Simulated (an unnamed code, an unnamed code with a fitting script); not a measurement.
An input for the unnamed code (CaF2 (Fluorite)):

```yaml
crystal:
  lattice:
    - [0.0, 2.731, 2.731]
    - [2.731, 0.0, 2.731]
    - [2.731, 2.731, 0.0]
  atoms:
    - { symbol: Ca, position: [0.0, 0.0, 0.0] }
    - { symbol: F, position: [0.25, 0.25, 0.25] }
    - { symbol: F, position: [0.75, 0.75, 0.75] }
kpoints:
  mp_grid: { grid: [3, 3, 3] }
hamiltonian:
  xc: lda
  pseudopotentials: { kind: nc, xc_functional: pbe }
scf:
  occupations: { method: fixed }
  lower_state_search: "off"
  convergence: { dr2_threshold: 1.0e-09 }
output:
  rpa_energy:
    ecut_chi_ladder: [96, 112, 128, 144, 160]
    long_wavelength: optical_limit
    n_empty_bands: 452
basis:
  ecutwfc: 1320.0
  xc_grid: 3
```

```sh
dft run input.yaml --threads 4 --pin off --max-ram 18432MiB --backend cpu --events-out ev --progress --plain --runs-dir out
```

How long will it take on 4 threads of Arm Neoverse V1, shared host, and how much memory?

It took 23 s; on shared hardware allow 12 s to 47 s. Peak host memory was 2.0 GiB.

[Paths, hosts, dates, memory and timing lines, banners, echoed tables and standing remarks are left out of the program output.]

[Logs are printed without paths, hosts, clocks, repeated set-up lines and the standing remarks that a program may print on its own settings, such as how far it seeks lower states.]

[Runs of the session that timed out or met a known fault of the program may be left out.]

[Hosts, paths, dates, database ids (printed as entryN), source tags and the programs' standing remarks are cut or masked in the printed files.]
